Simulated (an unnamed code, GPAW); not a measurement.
**IrS (model structure): what the settings do to the optical spectrum**

Aim: to see which settings the spectrum of IrS (model structure) depends on. The structure is a model built here, which may or may not match a known phase. The cell is first relaxed with the unnamed code.

Method: DFT, RPBE, plane-wave PAW (GPAW data sets), scalar-relativistic, RPA, optical limit, in GPAW 26.7.0.

## 1. Starting point

The cell holds 4 atoms: 2 Ir and 2 S. Its edges and angles: a = 3.835 Å, b = 3.835 Å, c = 28.785 Å, α = 90.0°, β = 90.0°, γ = 90.0°. All Co replaced by Ir in a single layer of CoS. Vacuum lies along c. The height across the vacuum is the one that the program set for its solve, not the one typed.

Structure file:

```cif
data_structure
_symmetry_space_group_name_H-M 'P 1'
_symmetry_Int_Tables_number 1
_cell_length_a 3.8351
_cell_length_b 3.8351
_cell_length_c 28.7855
_cell_angle_alpha 90.000
_cell_angle_beta 90.000
_cell_angle_gamma 90.000
_cell_volume 423.38
loop_
_atom_site_label
_atom_site_type_symbol
_atom_site_fract_x
_atom_site_fract_y
_atom_site_fract_z
_atom_site_occupancy
Ir1 Ir 0.50000 0.00000 0.31883 1
Ir2 Ir 0.00000 0.50000 0.31883 1
S3 S 0.00000 0.00000 0.36212 1
S4 S 0.50000 0.50000 0.27553 1
```

## 2. Relaxation

Spectra hang on bond lengths, so the cell is first brought to its minimum.

This step: DFT, RPBE, plane-wave PAW, default files, scalar-relativistic, relaxation (unnamed code).

input.yaml

```yaml
crystal:
  lattice:
    - [3.83513095, 0.0, 0.0]
    - [0.0, 3.83513095, 0.0]
    - [0.0, 0.0, 18.35510495]
  atoms:
    - { symbol: Ir, position: [0.5, 0.0, 0.5] }
    - { symbol: Ir, position: [0.0, 0.5, 0.5] }
    - { symbol: S, position: [0.0, 0.0, 0.56790321] }
    - { symbol: S, position: [0.5, 0.5, 0.43209679] }
  periodic: [true, true, false]
kpoints:
  mp_grid: { grid: [6, 6, 1] }
scf:
  occupations: { method: fermi_dirac, width: 0.05 }
hamiltonian:
  xc: rpbe
output:
  forces: true
  stress: true
  write_density: true
  write_potential: true
  elf: true
  volumetric_format: npy
relax:
  f_tol: 0.02
  max_steps: 50
  cell: {}
```

On the command line:

```sh
dft run input.yaml --threads 1 --pin off --max-ram 4096MiB --backend cpu --events-out ev --progress --plain --runs-dir out
```

Numbers of over 12 decimals in the logs are rounded to 6 here.

Log:

```text
[...]
F+E_penalty+E_count = -25708.41314319 eV   max|allowed force component| = 6.495e-3 eV/Å   (the final SCF, on the basis selected at the relaxed cell)
  cell:  # Å, volume = 437.8437 Å³
    - [3.900074, 0, 0.0]
    - [0, 3.900074, 0.0]
    - [0.0, 0.0, 28.785482]
  atoms:
    - { symbol: Ir, position: [0.5, 0, 0.318826] }
    - { symbol: Ir, position: [0, 0.5, 0.318826] }
    - { symbol: S, position: [0, 0, 0.365962] }
    - { symbol: S, position: [0.5, 0.5, 0.271689] }
[key lines of the parts left out:]
SCF converged after 6 iterations
Free energy (F): -25708.413143 eV
Fermi energy:    -4.005465 eV
P = ½ c Tr σ = -0.0033 N/m
```

Run time: 41 s. Hardware: 1 thread of Arm Neoverse V1, shared host; peak memory 0.56 GiB.

With the open boundary the program solves in a cell lengthened to 28.8 Å along the normal; volumes below are of that cell.

The steps of the relaxation:

```tsv
step	energy less that of the first step (eV)	largest force component (eV/Å)	volume (Å³)
1	0.0000	2.8678	423.38
2	-0.4199	0.0196	433.00
3	-0.4240	0.0626	439.57
4	-0.4250	0.0069	437.84
5*	-0.4256	0.0065	437.84
```

Relaxation steps marked * repeat the geometry before them on a plane-wave basis chosen anew for their cell, so energy and pressure can jump there.

The run keeps the 16 symmetry operations that it works with, so distortions that break them were not tested.

```tsv
cell as run	before	after	change
a (Å)	3.835	3.900	+1.7 %
b (Å)	3.835	3.900	+1.7 %
```

The atoms that moved most (Å, along periodic axes as changes of fractional coordinates times the final cell, across vacuum about the mean position):

```tsv
atom	dx	dy	dz	length
S4	0.000	0.000	-0.110	0.110
S3	0.000	0.000	0.110	0.110
```

Final coordinates:

```xyz
4
Lattice="3.9001 0.0000 0.0000 0.0000 3.9001 0.0000 0.0000 0.0000 28.7855" Properties=species:S:1:pos:R:3
Ir    1.9500    0.0000    9.1776
Ir    0.0000    1.9500    9.1776
S     0.0000    0.0000   10.5344
S     1.9500    1.9500    7.8207
```

The relaxation ends with a largest force component of 0.0065 eV/Å.

## 3. Ground state

First the ground state: is it a metal or has it a gap?

This step: DFT, RPBE, plane-wave PAW (GPAW data sets), scalar-relativistic, ground state (GPAW 26.7.0).

The cell differs from the one that the last finished run ended in (c 28.785 → 18.355 Å).

gs.py

```python
from ase import Atoms
from ase.dft.bandgap import bandgap
from gpaw import GPAW, PW, FermiDirac

atoms = Atoms(['Ir', 'Ir', 'S', 'S'],
              cell=[[3.900073611300, 0.000000000000, 0.000000000000],
                    [0.000000000000, 3.900073611300, 0.000000000000],
                    [0.000000000000, 0.000000000000, 18.355104950000]],
              scaled_positions=[[0.500000000000, 1.000000000000, 0.500000000000],
                                [0.000000000000, 0.500000000000, 0.500000000000],
                                [1.000000000000, 0.000000000000, 0.573922245800],
                                [0.500000000000, 0.500000000000, 0.426077754200]],
              pbc=[True, True, False])
atoms.calc = GPAW(mode=PW(450), xc='RPBE', kpts={'size': (6, 6, 1), 'gamma': True},
                  occupations=FermiDirac(0.05), maxiter=150, txt='gs.txt')
print('energy (eV)', atoms.get_potential_energy())
print('Fermi level (eV)', atoms.calc.get_fermi_level())
print('valence electrons', atoms.calc.get_number_of_electrons())
print('gap (eV)', bandgap(atoms.calc, output=None)[0])
print('direct gap (eV)', bandgap(atoms.calc, direct=True, output=None)[0])
atoms.calc.write('gs.gpw')
```

On the command line:

```sh
OMP_NUM_THREADS=1 python gs.py
```

Log:

```text
__  _  _
 | _ |_)|_||  |
 |__||  | ||/\| - 26.7.0

Versions:
  Python: 3.12.14
  ASE:    3.29.0
  Numpy:  2.5.5
  Scipy:  1.18.1
  Libxc:  7.0.0

Input parameters:
  mode=PW(ecut=450.000000),
  kpts=MonkhorstPack(size=(6, 6, 1), gamma=True),
  maxiter=150,
  occupations=Occupations(name='fermi-dirac', width=0.05, fixmagmom=False),
  xc=XC(name='RPBE')

Diagonalizing LCAO Hamiltonian
Converting LCAO to pw mode
[...]
|          0 |       -50.786 |     2.000 |
|        ... |               |           |
|         13 |        -5.888 |     2.000 |
|         14 |        -5.888 |     2.000 |
[...]
|         28 |         4.242 |     0.000 |
|         29 |         4.764 |     0.000 |

No gap
No difference between direct/indirect transitions
vacuum-level: 3.520  # V

--- standard output ---
energy (eV) -24.877412
Fermi level (eV) -0.495209
valence electrons 42.0
gap (eV) 0.0
direct gap (eV) 0.0
[key lines of the parts left out:]
Converged in 13 steps
Free energy:     -24.884028
dipole moment: (-26.514451, -26.514451, 0.000014)  # |e|*Ang
```

This step gave:

```
energy       : -24.88 eV
Fermi energy : -0.4952 eV
electrons    : 42
```

There are states at the Fermi level within the smearing, so the occupations stay smeared and the carriers get a Drude term.

## 4. Bands for the response

The response needs many more empty bands than the density does.

This step: DFT, RPBE, plane-wave PAW (GPAW data sets), scalar-relativistic, bands at fixed density (GPAW 26.7.0).

nscf.py

```python
from ase.dft.bandgap import bandgap
from gpaw import GPAW, FermiDirac

calc = GPAW('gs.gpw').fixed_density(kpts={'size': (20, 20, 1), 'gamma': True}, nbands=74, convergence={'bands': 68},
                                    occupations=FermiDirac(0.05), txt='nscf.txt')
print('gap (eV)', bandgap(calc, output=None)[0])
print('direct gap (eV)', bandgap(calc, direct=True, output=None)[0])
print('top band over the Fermi level (eV)', min(calc.get_eigenvalues(kpt=k)[67] for k in range(len(calc.get_ibz_k_points()))) - calc.get_fermi_level())
calc.write('full.gpw', mode='all')
```

On the command line:

```sh
OMP_NUM_THREADS=1 python nscf.py
```

Log:

```text
Diagonalizing LCAO Hamiltonian
Converting LCAO to pw mode
convergence criteria:
- Maximum integral of absolute [eigenst]ate change: 4e-08 eV^2 / valence electron
maximum number of iterations: 150

SCF iterations
|iter     |      energy | eigst |  dens |
|iter:   1||             | +3.33 |       |
|iter:   2||             | +2.02 |       |
|iter:   3||             | +1.16 |       |
[...]
|iter:  21||             | -6.90 |       |
|iter:  22||             | -7.24 |       |
|iter:  23||             | -7.56c|       |
SCF steps: 23
  __  _  _
 | _ |_)|_||  |
 |__||  | ||/\| - 26.7.0

Versions:
  Python: 3.12.14
  ASE:    3.29.0
  Numpy:  2.5.5
  Scipy:  1.18.1
  Libxc:  7.0.0

Input parameters:
  mode=PW(ecut=450.000000),
  convergence={'bands': 68},
  gpts=array([20, 20, 90]),
  kpts=MonkhorstPack(size=(20, 20, 1), gamma=True),
  maxiter=150,
  nbands=74,
  occupations=Occupations(name='fermi-dirac', width=0.05, fixmagmom=False),
  parallel={},
  xc=XC(name='RPBE')

--- standard output ---
gap (eV) 0.0
direct gap (eV) 0.0
top band over the Fermi level (eV) 16.450066
```

## 5. Dielectric function, RPA

Transitions between filled and empty bands, summed over the zone, give the optical response, so mesh, band count and broadening shape it.

The induced potential is part of this response.

This step: DFT, RPBE, plane-wave PAW (GPAW data sets), scalar-relativistic, RPA, optical limit (GPAW 26.7.0).

df.py

```python
from gpaw.response.df import DielectricFunction

df = DielectricFunction('full.gpw', frequencies={'type': 'nonlinear', 'domega0': 0.03, 'omega2': 8},
                        ecut=50,
                        eta=0.1,
                        nbands=68,
                        truncation='2D',
                        rate=0.05,
                        txt='df.txt')
for direction in ['x', 'z']:
    df.get_polarizability(xc='RPA', direction=direction, filename=f'df_{direction}.csv')
```

On the command line:

```sh
OMP_NUM_THREADS=1 python df.py
```

Log:

```text
Using integrator: PointIntegrator
NonLinearFrequencyDescriptor(from 0.000 to 69.002 eV, 504 points)
Nonperiodic BCs:  [False False  True]
Using integrator: PointIntegrator
NonLinearFrequencyDescriptor(from 0.000 to 69.002 eV, 504 points)
Nonperiodic BCs:  [False False  True]
Using integrator: PointIntegrator

Calculating chi0 body with:
    Ground state adapter containing:
    Number of spins: 1
    Number of kpoints: 400
    Number of irreducible kpoints: 66
    Number of completely occupied states: 20
    Number of partially occupied states: 24

[...]
Integral kind: spectral function wings

Calculating drude chi0 with:
    Number of frequency points:504
    Plasma frequency decay rate: 0.05 eV

    Ground state adapter containing:
    Number of spins: 1
    Number of kpoints: 400
    Number of irreducible kpoints: 66
    Number of completely occupied states: 20
    Number of partially occupied states: 24

Symmetries of q_c:
    Direct symmetries (Uq -> q): 8
    Indirect symmetries (TUq -> q): 8
In total 16 allowed symmetries.

66 groups of equivalent kpoints. 83.5% reduction.

Integral kind: intraband
Plasma frequency:
[[2.58-0.j 0.  +0.j 0.  -0.j]
 [0.  +0.j 2.58-0.j 0.  +0.j]
 [0.  -0.j 0.  +0.j 0.  -0.j]]
```

Read-outs, printed or worked out from the files:

```
strongest absorbance peak : 3.552 eV
peak absorbance           : 11.52 %
```

The absorbance of the free sheet, E ∥ x has structure finer than the step of the table below, so its rows give means over 0.5 eV, whole bins alone (the curve runs from 0.305 to 16.4 eV). Peaks (eV: height): 3.55: 11.5, 4.42: 8.99, 6.12: 9.53, 8.03: 6.66, 9.55: 10.6, 10.59: 10.5.

Absorbance of the free sheet, E ∥ x against photon energy; means over each step:

```tsv
photon energy (eV)	absorbance of the free sheet, E ∥ x (%)
1.0	2.59
1.5	3.34
2.0	5.05
2.5	7.20
3.0	9.75
3.5	11.2
4.0	8.13
4.5	7.80
5.0	6.48
5.5	5.53
6.0	8.18
6.5	8.18
7.0	6.25
7.5	5.58
8.0	6.08
8.5	6.08
9.0	7.76
9.5	9.84
10.0	9.68
10.5	10.1
11.0	9.30
11.5	7.59
12.0	6.63
12.5	5.48
13.0	6.10
13.5	5.76
14.0	5.63
14.5	5.95
15.0	5.37
15.5	5.45
16.0	5.40
```

## 6. Tetrahedron sum

Tetrahedron integration interpolates energies linearly between mesh points.

df.py: that of step 5 with these lines changed.

```diff
@@ -7,5 +7,6 @@
                         truncation='2D',
+                        integrationmode='tetrahedron integration',
                         rate=0.05,
                         txt='df.txt')
-for direction in ['x', 'z']:
+for direction in ['x']:
     df.get_polarizability(xc='RPA', direction=direction, filename=f'df_{direction}.csv')
```

On the command line:

```sh
OMP_NUM_THREADS=1 python df.py
```

Log:

```text
Using integrator: TetrahedronIntegrator
NonLinearFrequencyDescriptor(from 0.000 to 69.002 eV, 504 points)
Nonperiodic BCs:  [False False  True]
Using integrator: TetrahedronIntegrator
NonLinearFrequencyDescriptor(from 0.000 to 69.002 eV, 504 points)
Nonperiodic BCs:  [False False  True]
Using integrator: TetrahedronIntegrator

Calculating chi0 body with:
    Ground state adapter containing:
    Number of spins: 1
    Number of kpoints: 400
    Number of irreducible kpoints: 66
    Number of completely occupied states: 20
    Number of partially occupied states: 24

[...]
In total 16 allowed symmetries.

66 groups of equivalent kpoints. 83.5% reduction.

Calculating drude chi0 with:
    Number of frequency points:504
    Plasma frequency decay rate: 0.05 eV

    Ground state adapter containing:
    Number of spins: 1
    Number of kpoints: 400
    Number of irreducible kpoints: 66
    Number of completely occupied states: 20
    Number of partially occupied states: 24

Symmetries of q_c:
    Direct symmetries (Uq -> q): 8
    Indirect symmetries (TUq -> q): 8
In total 16 allowed symmetries.

66 groups of equivalent kpoints. 83.5% reduction.

Plasma frequency:
[[2.55+0.j 0.  +0.j 0.  +0.j]
 [0.  +0.j 2.55+0.j 0.  +0.j]
 [0.  -0.j 0.  +0.j 0.  +0.j]]
```

This step gave:

| Quantity | Value |
| --- | --- |
| strongest absorbance peak | 3.565 eV |
| peak absorbance | 11.29 % |

The tetrahedron sum gives smoother curves; where it departs from the point sum, at least one of the two isn't converged on this mesh.

The absorbance of the free sheet has structure finer than the step of the table below, so its rows give means over 0.5 eV, whole bins alone (the curve runs from 0.305 to 16.4 eV). Peaks (eV: height): base run 3.55: 11.5, 4.42: 8.99, 6.12: 9.53, 8.03: 6.66, 9.55: 10.6, 10.59: 10.5; tetrahedron sum 3.55: 11.3, 4.38: 9.09, 6.12: 9.27, 7.97: 6.43, 9.55: 10.6, 10.66: 10.2.

The runs together. The absorbance of the free sheet by photon energy; means over each step:

```tsv
photon energy (eV)	base run (%)	tetrahedron sum (%)
1.0	2.59	2.60
1.5	3.34	3.23
2.0	5.05	5.14
2.5	7.20	7.09
3.0	9.75	9.77
3.5	11.2	11.1
4.0	8.13	8.10
4.5	7.80	7.64
5.0	6.48	6.47
5.5	5.53	5.59
6.0	8.18	7.99
6.5	8.18	8.14
7.0	6.25	6.16
7.5	5.58	5.55
8.0	6.08	5.89
8.5	6.08	5.95
9.0	7.76	8.10
9.5	9.84	9.95
10.0	9.68	9.56
10.5	10.1	10.1
11.0	9.30	9.37
11.5	7.59	7.51
12.0	6.63	6.47
12.5	5.48	5.43
13.0	6.10	6.12
13.5	5.76	5.76
14.0	5.63	5.52
14.5	5.95	5.91
15.0	5.37	5.44
15.5	5.45	5.62
16.0	5.40	5.41
```

The strongest peak goes from 3.55 to 3.57 eV.

## 7. One more variant

In this try the input is made faulty on purpose, to show what that does.

df.py: that of step 6 with these lines changed.

```diff
@@ -4,6 +4,5 @@
                         ecut=50,
-                        eta=0.1,
+                        eta=2.0,
                         nbands=68,
                         truncation='2D',
-                        integrationmode='tetrahedron integration',
                         rate=0.05,
```

On the command line:

```sh
OMP_NUM_THREADS=1 python df.py
```

Log:

```text
Using integrator: PointIntegrator
NonLinearFrequencyDescriptor(from 0.000 to 69.002 eV, 504 points)
Nonperiodic BCs:  [False False  True]
Using integrator: PointIntegrator
NonLinearFrequencyDescriptor(from 0.000 to 69.002 eV, 504 points)
Nonperiodic BCs:  [False False  True]
Using integrator: PointIntegrator

Calculating chi0 body with:
    Ground state adapter containing:
    Number of spins: 1
    Number of kpoints: 400
    Number of irreducible kpoints: 66
    Number of completely occupied states: 20
    Number of partially occupied states: 24

    Linear response parametrization:
    q_c: [0.0, 0.0, 0.0]
    Number of frequency points: 504
    Planewave cutoff: 50.0
    Number of bands: 68
    Number of planewaves: 225
    Broadening (eta): 2.0

Integrating chi0 body.

Symmetries of q_c:
    Direct symmetries (Uq -> q): 8
    Indirect symmetries (TUq -> q): 8
In total 16 allowed symmetries.

66 groups of equivalent kpoints. 83.5% reduction.

Integral kind: spectral function

Calculating chi0 optical extensions with:
    Ground state adapter containing:
    Number of spins: 1
    Number of kpoints: 400
    Number of irreducible kpoints: 66
    Number of completely occupied states: 20
    Number of partially occupied states: 24

    Linear response parametrization:
    Number of frequency points: 504
    Planewave cutoff: 50.0
    Number of bands: 68
    Number of planewaves: 225
    Broadening (eta): 2.0
Integrating chi0 head and wings.

Symmetries of q_c:
    Direct symmetries (Uq -> q): 8
    Indirect symmetries (TUq -> q): 8
In total 16 allowed symmetries.

66 groups of equivalent kpoints. 83.5% reduction.

Integral kind: spectral function wings

Calculating drude chi0 with:
    Number of frequency points:504
    Plasma frequency decay rate: 0.05 eV

    Ground state adapter containing:
    Number of spins: 1
    Number of kpoints: 400
    Number of irreducible kpoints: 66
    Number of completely occupied states: 20
    Number of partially occupied states: 24

Symmetries of q_c:
    Direct symmetries (Uq -> q): 8
    Indirect symmetries (TUq -> q): 8
In total 16 allowed symmetries.

66 groups of equivalent kpoints. 83.5% reduction.

Integral kind: intraband
Plasma frequency:
[[2.58-0.j 0.  +0.j 0.  -0.j]
 [0.  +0.j 2.58-0.j 0.  +0.j]
 [0.  -0.j 0.  +0.j 0.  -0.j]]
```

The run finished. A setting was moved off its sound value on purpose, so it serves as a test and not as the result.

The fault put into the input: a broadening of electronvolts.

The base run's input doesn't have this fault.

The strongest peak, at 3.55 eV before, now lies at 10.4 eV. The lines are 2 eV wide here and 0.1 eV there, which moves peaks by itself.

The absorbance of the free sheet has structure finer than the step of the table below, so its rows give means over 0.5 eV, whole bins alone (the curve runs from 0.305 to 16.4 eV). Peaks (eV: height): sound run 3.55: 11.5, 4.42: 8.99, 6.12: 9.53, 8.03: 6.66, 9.55: 10.6, 10.59: 10.5; this run 10.38: 7.23.

The runs together. Absorbance of the free sheet against photon energy; means over each step:

```tsv
photon energy (eV)	sound run (%)	this run (%)
1.0	2.59	1.33
1.5	3.34	1.70
2.0	5.05	2.47
2.5	7.20	3.36
3.0	9.75	4.22
3.5	11.2	4.92
4.0	8.13	5.43
4.5	7.80	5.75
5.0	6.48	5.95
5.5	5.53	6.09
6.0	8.18	6.21
6.5	8.18	6.30
7.0	6.25	6.36
7.5	5.58	6.43
8.0	6.08	6.54
8.5	6.08	6.70
9.0	7.76	6.89
9.5	9.84	7.08
10.0	9.68	7.20
10.5	10.1	7.22
11.0	9.30	7.14
11.5	7.59	6.96
12.0	6.63	6.74
12.5	5.48	6.50
13.0	6.10	6.28
13.5	5.76	6.08
14.0	5.63	5.90
14.5	5.95	5.73
15.0	5.37	5.55
15.5	5.45	5.36
16.0	5.40	5.17
```

(Continued in part 2 of 2.)

[Machine, clock and banner lines and Python warnings are left out of the logs.]

[Logs are printed without paths, hosts, clocks, repeated set-up lines and the standing remarks that a program may print on its own settings, such as how far it seeks lower states.]

[Hosts, paths, dates, database ids (printed as entryN), source tags and the programs' standing remarks are cut or masked in the printed files.]
